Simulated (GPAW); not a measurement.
# Near-edge structure at the Ag L₃ edge of Ag2O (Pn-3m), part 2 of 2

What does one-electron theory with a core hole give for the Ag L₃ edge of Ag2O (Pn-3m)?

GPAW 26.7.0; X-ray absorption from dipole matrix elements to empty bands, plane-wave PAW RPBE.

So far. Step 5 (Spectrum with XCH, Ag atom 1): Main maxima below 30 eV (height): 4.0 eV (0.76), 11.6 eV (1.10) and 19.2 eV (1.94).  Step 7 (Spectrum with XCH, Ag atom 1): The scaled spectrum changes by 3 % r.m.s. The highest intensity below 24 eV goes from 19.2 eV (1.94) to 18.8 eV (1.89).

The database entry behind the starting cell is an old determination (1922), so it need not match the best structure at ambient conditions.

## (8) Spectrum with XCH, Ag atom 1

A test of how far the result depends on this setting.

Changed against the first core-hole run: k-point spacing of the spectrum to 0.27.

Contents of xas.py:

```python
import numpy as np
from ase import Atoms
from ase.parallel import parprint, paropen
from gpaw import GPAW, PW, FermiDirac, Mixer, MixerDif, setup_paths
from gpaw.test import gen
setup_paths.insert(0, '.')
gen('Ag', name='fch2p', xcname='RPBE', corehole=(2, 1, 1), write_xml=True)
from gpaw.mpi import world
world.barrier()

atoms = Atoms('Ag8O4',
    cell=[[4.718, 0, 4.718],
     [0, 4.718, 4.718],
     [0, -4.718, 4.718]],
    scaled_positions=[[0.75, 0.125, 0.875],
     [0.75, 0.625, 0.375],
     [0.75, 0.125, 0.375],
     [0.75, 0.625, 0.875],
     [0.25, 0.625, 0.875],
     [0.25, 0.125, 0.375],
     [0.25, 0.125, 0.875],
     [0.25, 0.625, 0.375],
     [0.5, 0.25, 0.75],
     [0.5, 0.75, 0.25],
     [0, 0, 0],
     [0, 0.5, 0.5]],
    pbc=True)
atoms.calc = calc = GPAW(legacy_gpaw=True, mode=PW(500), xc='RPBE', setups={0: 'fch2p'},
    kpts={'size': (5, 5, 5), 'gamma': True}, occupations=FermiDirac(0.1),
    charge=-1, mixer=Mixer(0.1, 5, 50), maxiter=150,
    convergence={'density': 0.0001}, txt='scf.txt')
energy = atoms.get_potential_energy() + calc.get_reference_energy()
ef = calc.get_fermi_level()
out = dict(energy=energy, fermi=ef, forces=atoms.get_forces().tolist())
parprint(f'all-electron energy {energy:.4f} eV, Fermi level {ef:.4f} eV')
ev = np.array([[calc.get_eigenvalues(k, s) for k in range(len(calc.get_ibz_k_points()))] for s in range(calc.get_number_of_spins())])
out['homo'], out['lumo'], out['counts'] = ev[ev < ef].max(), ev[ev > ef].min(), sorted(set((ev < ef).sum((0, 2)).tolist()))
out['filled'] = (ev[:, 0] < ef).sum(1).tolist()

from ase.units import Ha
from gpaw.xas import dipole_matrix_elements
nb = int(calc.get_number_of_electrons() / 2) + 128
top, nb = nb, nb + 8 + nb // 12
nscf = calc.fixed_density(kpts={'size': (7, 7, 7), 'gamma': True}, nbands=nb,
    convergence={'bands': top, 'eigenstates': 1e-5}, maxiter=60, txt='nscf.txt')
cell = atoms.cell.array
ops = [cell.T @ U.T @ np.linalg.inv(cell.T) for U in nscf.wfs.kd.symmetry.op_scc]
E = np.arange(-6, 34, 0.1)
fwhm = np.interp(E, [4, 25], [2.4, 3.5])
Y, X, zero, highest = 0, 0, 1e9, 1e9
for spin in range(nscf.get_number_of_spins()):
    wfs = nscf.wfs
    A = dipole_matrix_elements(wfs.setups[0])
    eps = np.zeros((wfs.kd.nibzkpts, nb))
    d = np.zeros((3, A.shape[1], wfs.kd.nibzkpts, nb), complex)
    for kpt in wfs.kpt_u:
        if kpt.s == spin and 0 in kpt.P_ani:
            eps[kpt.k] = kpt.eps_n * Ha
            d[:, :, kpt.k] = (kpt.weight * wfs.nspins / 2) ** 0.5 * np.inner(A, kpt.P_ani[0])
    world.sum(eps)
    world.sum(d)
    T = np.einsum('amkn,bmkn->abkn', d, d.conj()).real
    T = sum(np.einsum('ai,ijkn,bj->abkn', R, T, R) for R in ops) / len(ops)
    empty = eps > ef
    zero, highest = min(zero, eps[empty].min()), min(highest, eps[:, top - 1].min())
    lines = [(eps, T, empty)] if spin == 0 else lines + [(eps, T, empty)]
for eps, T, empty in lines:
    f = np.einsum('aakn->akn', T).reshape(3, -1)
    x = eps.ravel() - zero
    w = np.interp(x, E, fwhm) / 2.35482
    g = np.exp(-0.5 * ((E[:, None] - x) / w) ** 2) / (w * (2 * np.pi) ** 0.5)
    Y = Y + (f * empty.ravel()) @ g.T
    X = X + (f * ~empty.ravel()) @ g.T
out.update(E=E.round(2).tolist(), xas=Y.tolist(), xes=X.tolist(), zero=zero, valid=highest - zero, nk=len(eps), nb=nb)
for i in range(0, len(E), 10):
    parprint(f'{E[i]:7.2f}', *(f'{v:10.3e}' for v in Y[:, i]))
import json
with paropen('out.json', 'w') as f:
    json.dump(out, f)
```

Command:

```console
> OMP_NUM_THREADS=1 mpirun -n 4 gpaw python xas.py
```

The job ended after 6.6 min (4 MPI ranks of Arm Neoverse V2, shared host; peak memory 0.74 GiB; 27 min of CPU time).

| E (eV) | first run | this run |
| --- | --- | --- |
| -2.0 | 0.05 | 0.05 |
| -1.0 | 0.26 | 0.26 |
| 0.0 | 0.60 | 0.61 |
| 1.0 | 0.73 | 0.74 |
| 2.0 | 0.70 | 0.70 |
| 3.0 | 0.73 | 0.73 |
| 4.0 | 0.76 | 0.76 |
| 5.0 | 0.72 | 0.72 |
| 6.0 | 0.68 | 0.68 |
| 7.0 | 0.65 | 0.66 |
| 8.0 | 0.63 | 0.63 |
| 9.0 | 0.71 | 0.70 |
| 10.0 | 0.90 | 0.89 |
| 11.0 | 1.07 | 1.07 |
| 12.0 | 1.09 | 1.09 |
| 13.0 | 0.99 | 1.00 |
| 14.0 | 0.92 | 0.92 |
| 15.0 | 0.98 | 0.97 |
| 16.0 | 1.21 | 1.20 |
| 17.0 | 1.55 | 1.54 |
| 18.0 | 1.82 | 1.82 |
| 19.0 | 1.94 | 1.94 |
| 20.0 | 1.88 | 1.88 |
| 21.0 | 1.72 | 1.73 |
| 22.0 | 1.55 | 1.55 |
| 23.0 | 1.40 | 1.40 |
| 24.0 | 1.28 | 1.28 |
| 25.0 | 1.18 | 1.19 |
| 26.0 | 1.13 | 1.13 |
| 27.0 | 1.13 | 1.13 |
| 28.0 | 1.13 | 1.13 |
| 29.0 | 1.12 | 1.12 |
| 30.0 | 1.14 | 1.14 |
| 31.0 | 1.26 | 1.26 |
| 32.0 | 1.47 | 1.46 |

Against the first run the r.m.s. difference is 0 %. The highest intensity below 24 eV stays at 19.2 eV.

The photon energy of the zero moves by +0.00 eV.

## (9) With and without the hole

Both curves are counted from their own zero, so only the shift of weight within the empty states shows.

| E (eV) | no hole | XCH |
| --- | --- | --- |
| -2.0 | 0.02 | 0.05 |
| -1.0 | 0.12 | 0.26 |
| 0.0 | 0.47 | 0.60 |
| 1.0 | 1.03 | 0.73 |
| 2.0 | 1.44 | 0.70 |
| 3.0 | 1.42 | 0.73 |
| 4.0 | 1.19 | 0.76 |
| 5.0 | 1.04 | 0.72 |
| 6.0 | 0.92 | 0.68 |
| 7.0 | 0.83 | 0.65 |
| 8.0 | 0.74 | 0.63 |
| 9.0 | 0.67 | 0.71 |
| 10.0 | 0.69 | 0.90 |
| 11.0 | 0.81 | 1.07 |
| 12.0 | 0.95 | 1.09 |
| 13.0 | 0.97 | 0.99 |
| 14.0 | 0.89 | 0.92 |
| 15.0 | 0.80 | 0.98 |
| 16.0 | 0.80 | 1.21 |
| 17.0 | 0.96 | 1.55 |
| 18.0 | 1.23 | 1.82 |
| 19.0 | 1.51 | 1.94 |
| 20.0 | 1.71 | 1.88 |
| 21.0 | 1.73 | 1.72 |
| 22.0 | 1.63 | 1.55 |
| 23.0 | 1.50 | 1.40 |
| 24.0 | 1.37 | 1.28 |
| 25.0 | 1.24 | 1.18 |
| 26.0 | 1.14 | 1.13 |
| 27.0 | 1.08 | 1.13 |
| 28.0 | 1.05 | 1.13 |
| 29.0 | 1.01 | 1.12 |
| 30.0 | 0.97 | 1.14 |
| 31.0 | 0.97 | 1.26 |
| 32.0 | 1.06 | 1.47 |

With each curve scaled to its own mean, the area from −2 to 6 eV with the hole is 4.9 against 7.2, and the centre of weight from −1 to 20 eV moves by +1.7 eV (first and strongest maxima below 20 eV: 2.4 eV (1.48) and 12.6 eV (0.98) without the hole, 4.0 eV (0.76), 11.6 eV (1.10) and 19.2 eV (1.94) with it): the near-edge weight falls against the higher-lying part.

## (10) Outcome

- absorber and edge: Ag L₃, atom 1 of the ground-state input (counted from 1)
- surroundings: 2 O at 2.04 Å (linear, site symmetry -3m)
- highest intensity below 24 eV: 19.2 eV above the zero, height 1.94

In words: The Ag L₃ edge of atom 1, with 2 O at 2.04 Å (linear, site symmetry -3m), has its highest intensity of the first 24 eV at 19.2 eV above the zero, 1.9 times the mean level of the first 20 eV (Gaussian full width 2.4 eV up to 4 eV, rising linearly to 3.5 eV at 25 eV). With each curve scaled to its own mean, the area from −2 to 6 eV with the hole is 4.9 against 7.2, and the centre of weight from −1 to 20 eV moves by +1.7 eV (first and strongest maxima below 20 eV: 2.4 eV (1.48) and 12.6 eV (0.98) without the hole, 4.0 eV (0.76), 11.6 eV (1.10) and 19.2 eV (1.94) with it): the near-edge weight falls against the higher-lying part. Changing the supercell atoms from 12 to 6 alters the shape by 3 % r.m.s., so this setting is converged. Changing the k-point spacing of the spectrum to 0.27 alters the shape by 0 % r.m.s., so this setting is converged. 1 further run of this session is left out of this account as redundant. Only the L₃ part is meant: spin–orbit coupling of the core level isn't computed and the L₂ copy isn't added. The script folds with a Gaussian, whereas the core hole's own line is a Lorentzian, so the onset is too steep and the first peak too high. The unit cell's mesh shows no gap over 0.35 eV. That is right for a metallic compound; for a small-gap or correlated insulator it would be the fault of the functional or of the assumed magnetic order, and the hole would be screened too well. Lifetime broadening is put in by hand, and intensities beyond about 20 eV depend on it and on the partial waves. The structure is a published determination, not relaxed.

[Logs are printed without paths, hosts, clocks, repeated set-up lines and the standing remarks that a program may print on its own settings, such as how far it seeks lower states.]

[Hosts, paths, dates, database ids (printed as entryN), source tags and the programs' standing remarks are cut or masked in the printed files.]

[Lists of maxima count a maximum above −3 eV only where it reaches 4 % of the highest in the window and stands out from its surroundings by 2 % of it (1.5 % where it reaches 55 %); shoulders and weaker maxima are passed over, and of the rest the first, up to two pre-edge ones and the few strongest are named.]
